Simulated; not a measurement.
Computed results, one entry a study.

```
HfSiO4 (I4_1/amd): relaxation for a chemical potential
1.0
    -3.29167    3.29167    2.98348
     3.29167   -3.29167    2.98348
     3.29167    3.29167   -2.98348
Hf Si O
2 2 8
Direct
  0.00000 0.00000 0.00000
  0.75000 0.25000 0.50000
  0.25000 0.75000 0.50000
  0.50000 0.50000 0.00000
  0.13331 0.31810 0.81522
  0.06810 0.75288 0.68478
  0.06810 0.38331 0.31522
  0.50288 0.31810 0.18478
  0.68190 0.49712 0.81522
  0.61669 0.93190 0.68478
  0.24712 0.93190 0.31522
  0.68190 0.86669 0.18478
# method: plane-wave PAW DFT, PBEsol; relaxation of a reference phase for chemical potentials; PAW set soft_1
# program: unnamed code
# settings: cutoff 420 eV, 6×6×6 k-mesh, smearing width 0.01 eV, PAW set soft 1
# cost: 1 run, 24 s in all on 4 threads of AMD EPYC 9R14 (Zen 4), shared host (the runs of this entry)
# formation energy from Hf (hcp), Si (diamond) and O (O2 molecule): -3.243 eV/atom
# volume per atom, start and end: 10.67 and 10.78 Å³
# cell vectors at the end, lengths: 5.529, 5.529, 5.529 Å
```

[Logs are printed without paths, hosts, clocks, repeated set-up lines and the standing remarks that a program may print on its own settings, such as how far it seeks lower states.]

[Hosts, paths, dates, database ids (printed as entryN), source tags and the programs' standing remarks are cut or masked in the printed files.]
